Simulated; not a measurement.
**Structural relaxation of fluorite-type NbH2, an end member of the NbH2–ScH2 series (96 atoms)**

How does fluorite-type NbH2, an end member of the NbH2–ScH2 series (96 atoms) relax, and what do bonds, charges and levels look like afterwards?

Main program and level: unnamed code; Kohn-Sham DFT, LDA, PAW (set soft_2), plane waves.

## (1) Starting point

The cell holds 96 atoms: 32 Nb and 64 H. Cell: a = 9.126 Å, b = 9.126 Å, c = 9.126 Å, α = 90.0°, β = 90.0°, γ = 90.0°. It derives from NbH2 (fluorite-type), repeated 2×2×2. Fluorite-type NbH2, 2 x 2 x 2 conventional cells, 0 of 32 Nb sites given to Sc at random (x = 0.000), lattice by Vegard's rule (a = 4.563 Å); every coordinate displaced by a Gaussian of 0.02 Å.

## (2) Relaxation

The atoms are relaxed in the fixed cell, aiming at the force tolerance of the input.

The input, input.yaml:

```yaml
crystal:
  lattice:
    - [9.126, 0.0, 0.0]
    - [0.0, 9.126, 0.0]
    - [0.0, 0.0, 9.126]
  atoms:
    - { symbol: Nb, position: [0.00247, 0.00266, 0.99588] }
    - { symbol: H, position: [0.12294, 0.12456, 0.12682] }
    - { symbol: H, position: [0.37776, 0.37584, 0.37789] }
    - { symbol: Nb, position: [0.00224, 0.24982, 0.24703] }
    [... 86 atom lines left out ...]
    - { symbol: Nb, position: [0.74709, 0.50386, 0.75323] }
    - { symbol: H, position: [0.87425, 0.62537, 0.87681] }
    - { symbol: H, position: [0.62399, 0.87588, 0.6215] }
    - { symbol: Nb, position: [0.75022, 0.74966, 0.50205] }
    - { symbol: H, position: [0.87523, 0.87572, 0.62562] }
    - { symbol: H, position: [0.62447, 0.62591, 0.87234] }
kpoints:
  mp_grid: { grid: [2, 2, 2] }
hamiltonian:
  xc: lda
scf:
  occupations: { method: fermi_dirac, width: 0.05 }
output:
  forces: true
relax:
  f_tol: 0.03
  max_steps: 41
```

Command:

```console
$ dft run input.yaml --threads 4 --pin off --max-ram 8192MiB --backend cpu --events-out ev --progress --plain --runs-dir out
```

Elapsed: 2.2 min, on 4 threads of Arm Neoverse V2, shared host; peak memory 5.2 GiB; 8.5 min of CPU time.

The steps of the relaxation:

```
step  energy less that of the first step (eV)  largest force component (eV/Å)
   1                                   0.0000                          0.6764
   2                                  -0.1964                          0.3989
   3                                  -0.3658                          0.0107
   4                                  -0.3658                          0.0107
```

The atoms that moved most (Å):

```csv
atom,dx,dy,dz,length
H44,-0.021,-0.035,0.057,0.070
Nb37,0.054,-0.032,0.025,0.067
H32,-0.043,0.030,0.040,0.066
H26,0.022,0.017,-0.053,0.060
H56,0.030,0.004,-0.044,0.053
Nb52,-0.046,0.006,0.021,0.051
Nb1,-0.024,-0.022,0.039,0.051
Nb91,0.025,-0.033,-0.029,0.051
```

The relaxation changed the energy by -3.81 meV/atom, and atoms moved by 0.034 Å r.m.s., 0.07 Å at most.

## (3) Distances and neighbours after relaxation

Density 6.64 g/cm³, 7.917 Å³ an atom.

Pair distribution functions g(r), in bins of 0.1 Å:

```csv
r (Å),total,H-H,H-Nb,Nb-Nb
1.85,0.00,0.00,0.00,0.00
1.95,8.61,0.00,19.40,0.00
2.05,0.00,0.00,0.00,0.00
2.15,0.00,0.00,0.00,0.00
2.25,4.87,11.00,0.00,0.00
2.35,0.00,0.00,0.00,0.00
2.45,0.00,0.00,0.00,0.00
2.55,0.00,0.00,0.00,0.00
2.65,0.00,0.00,0.00,0.00
2.75,0.00,0.00,0.00,0.00
2.85,0.00,0.00,0.00,0.00
2.95,0.00,0.00,0.00,0.00
3.05,0.00,0.00,0.00,0.00
3.15,0.00,0.00,0.00,0.00
3.25,7.27,10.90,0.00,21.80
3.35,0.00,0.00,0.00,0.00
3.45,0.00,0.00,0.00,0.00
3.55,0.00,0.00,0.00,0.00
3.65,0.00,0.00,0.00,0.00
3.75,7.07,0.00,15.90,0.00
3.85,0.00,0.00,0.00,0.00
3.95,2.13,4.79,0.00,0.00
4.05,0.00,0.00,0.00,0.00
4.15,0.00,0.00,0.00,0.00
4.25,0.00,0.00,0.00,0.00
4.35,0.00,0.00,0.00,0.00
4.45,0.00,0.00,0.00,0.00
4.55,1.81,2.71,0.00,5.42
4.65,0.00,0.00,0.00,0.00
4.75,0.00,0.00,0.00,0.00
4.85,0.00,0.00,0.00,0.00
4.95,4.07,0.00,9.16,0.00
5.05,0.34,0.76,0.00,0.00
5.15,3.51,7.89,0.00,0.00
5.25,0.00,0.00,0.00,0.00
5.35,0.00,0.00,0.00,0.00
5.45,0.00,0.00,0.00,0.00
5.55,4.86,7.30,0.00,14.60
5.65,0.00,0.00,0.00,0.00
5.75,0.00,0.00,0.00,0.00
5.85,0.00,0.00,0.00,0.00
5.95,3.83,0.00,8.61,0.00
6.05,0.00,0.00,0.00,0.00
6.15,0.00,0.00,0.00,0.00
```

Bonds by pair of elements; cutoffs follow the first minimum of g(r), held within bounds set by covalent radii, and pairs that aren't listed don't count as bonded:

| pair A-B | cutoff (Å) | bonds | mean length (Å) | spread (Å) | shortest (Å) | B about A | A about B |
| --- | --- | --- | --- | --- | --- | --- | --- |
| H-Nb | 2.54 | 256 | 1.98 | 0.001 | 1.97 | 4 | 8 |

How many atoms have how many bonded neighbours:

| element | mean | 4 | 8 |
| --- | --- | --- | --- |
| H | 4 | 64 | 0 |
| Nb | 8 | 0 | 32 |

Bond angles (no mean is given where the spread exceeds 20°):

```csv
angle,count,mean (°),spread (°)
H-Nb-H,896,-,-
Nb-H-Nb,384,110,0
```

First main peaks of g(r), for some of the pairs, lie near 2.27 Å (H-H), 1.98 Å (H-Nb) and 3.23 Å (Nb-Nb). With the cutoffs above, all H atoms have 4 and all Nb atoms have 8 bonded neighbours.

## (4) Single point at the relaxed geometry

One more single point at the end of the walk gives the fuller output and checks the residual forces.

The input, input.yaml:

```yaml
crystal:
  lattice:
    - [9.126, 0.0, 0.0]
    - [0.0, 9.126, 0.0]
    - [0.0, 0.0, 9.126]
  atoms:
    - { symbol: Nb, position: [0.99981, 0.00029, 0.00013] }
    - { symbol: H, position: [0.12473, 0.12529, 0.12525] }
    - { symbol: H, position: [0.37446, 0.37526, 0.37521] }
    - { symbol: Nb, position: [0.99974, 0.25028, 0.25027] }
    [... 86 atom lines left out ...]
    - { symbol: Nb, position: [0.74978, 0.50022, 0.75003] }
    - { symbol: H, position: [0.87481, 0.6252, 0.87499] }
    - { symbol: H, position: [0.62486, 0.87513, 0.62516] }
    - { symbol: Nb, position: [0.74979, 0.75011, 0.5001] }
    - { symbol: H, position: [0.87477, 0.87523, 0.62497] }
    - { symbol: H, position: [0.62496, 0.62513, 0.87506] }
kpoints:
  mp_grid: { grid: [2, 2, 2] }
hamiltonian:
  xc: lda
scf:
  occupations: { method: fermi_dirac, width: 0.05 }
output:
  forces: true
  stress: true
  populations: true
  dos:
    method: { smearing: { sigma: 0.08 } }
    de: 0.1
    projected: { site_lists: { H: [H], Nb: [Nb] } }
  eigenvalues: true
  write_density: true
  write_potential: true
  volumetric_format: npy
```

Elapsed: 83 s, on 4 threads; peak memory 5.1 GiB; 5.4 min of CPU time.

Read from the output:

| Property | Result |
| --- | --- |
| free energy | -143194.5728 eV |
| free energy per atom | -1491.6101 eV/atom |
| SCF cycles | 7 |
| pressure | -7.921 GPa |
| r.m.s. force component | 0.00268 eV/Å |
| longest force | 0.01135 eV/Å |
| Fermi energy | 14.96 eV |
| levels partly filled by over 2 per cent | 96 |
| spilling of the projection | 0.003292 |

Löwdin charges by element (they lack the spilled electrons, 0.016 e an atom on average):

```
element  coordination  atoms  mean charge (e)  spread    least     most
      H           all     64          -0.0712  2.0e-4  -0.0716  -0.0708
     Nb           all     32            0.192  2.0e-4    0.192    0.192
```

Density of states as counts of states in windows of 1 eV (from the Fermi level), total and the larger projections:

```
from (eV)  to (eV)  total  Nb d   H s  Nb s
      -14      -11    0.0   0.0   0.0   0.0
      -11      -10    1.7   0.0   0.7   1.1
      -10       -9    5.0   0.2   2.1   2.6
       -9       -8   20.4   5.1   8.9   5.6
       -8       -7   23.8  12.2   9.6   1.5
       -7       -6   39.2  16.7  19.3   1.8
       -6       -5   31.5  11.2  18.4   0.6
       -5       -4    6.4   3.4   2.8   0.1
       -4       -3   13.1  11.8   0.9   0.2
       -3       -2   22.5  21.4   0.3   0.2
       -2       -1   32.9  31.6   0.4   0.3
       -1        0   29.0  28.5   0.1   0.0
        0        1   35.9  34.1   0.6   0.5
        1        2   46.6  44.3   1.1   0.2
        2        3   48.9  44.8   2.5   0.5
```

The curve was stored every 0.10 eV, coarse against its broadening of 0.08 eV, so these counts are rough.

The stored curve holds about 225 of the 480 electrons; the rest, give or take the few that broadening carries across the Fermi level, lie in deeper levels below its range.

The levels nearest the highest filled one (over half full), pooled over k-points and spins:

```
level less the highest filled one (eV)  occupation
                               -0.0026        1.34
                                -0.002        1.34
                               -0.0016        1.33
                               -0.0011        1.33
                               -6.0e-4        1.33
                                     0        1.32
                                0.0488       0.846
                                0.0494        0.84
                                0.0496       0.838
                                0.0496       0.838
                                  0.05       0.834
                                0.0504        0.83
```

Mean Löwdin charges: H -0.07, Nb +0.19 e (they miss 0.33 % of the electrons, so they add up to more than the cell's charge). Charges this small depend on the projection, at times even in sign. Within 0.4 eV of the Fermi level the largest share is Nb d (97 % of the projected weight).

## (5) Results

```yaml
energy_change_in_the_relaxation: -3.81 meV/atom
r_m_s_displacement: 0.034 Å
largest_displacement: 0.07 Å
free_energy_per_atom: -1491.6101 eV/atom
density: 6.636 g/cm³
pressure: -7.921 GPa
r_m_s_force_component: 0.00268 eV/Å
wall_time_of_the_2_dft_runs: 3.6 min
```

**Reading.** Relaxation lowers the energy by 3.81 meV/atom and moves atoms by 0.034 Å r.m.s. By the final cutoffs no bond was broken or made. The r.m.s. move is of the size of the random displacements put into the start (0.035 Å r.m.s. in three dimensions). From the first step to the last the energy fell by 0.366 eV, and the largest move was 0.07 Å (H44). With the cutoffs above, all H atoms have 4 and all Nb atoms have 8 bonded neighbours. 96 levels are partly filled, by over 2 % (on the run's k-points): no clear gap opens at this level.

Caveats: The pressure of -7.9 GPa shows the cell to be stretched for this functional.

[Logs are printed without paths, hosts, clocks, repeated set-up lines and the standing remarks that a program may print on its own settings, such as how far it seeks lower states.]

[Hosts, paths, dates, database ids (printed as entryN), source tags and the programs' standing remarks are cut or masked in the printed files.]
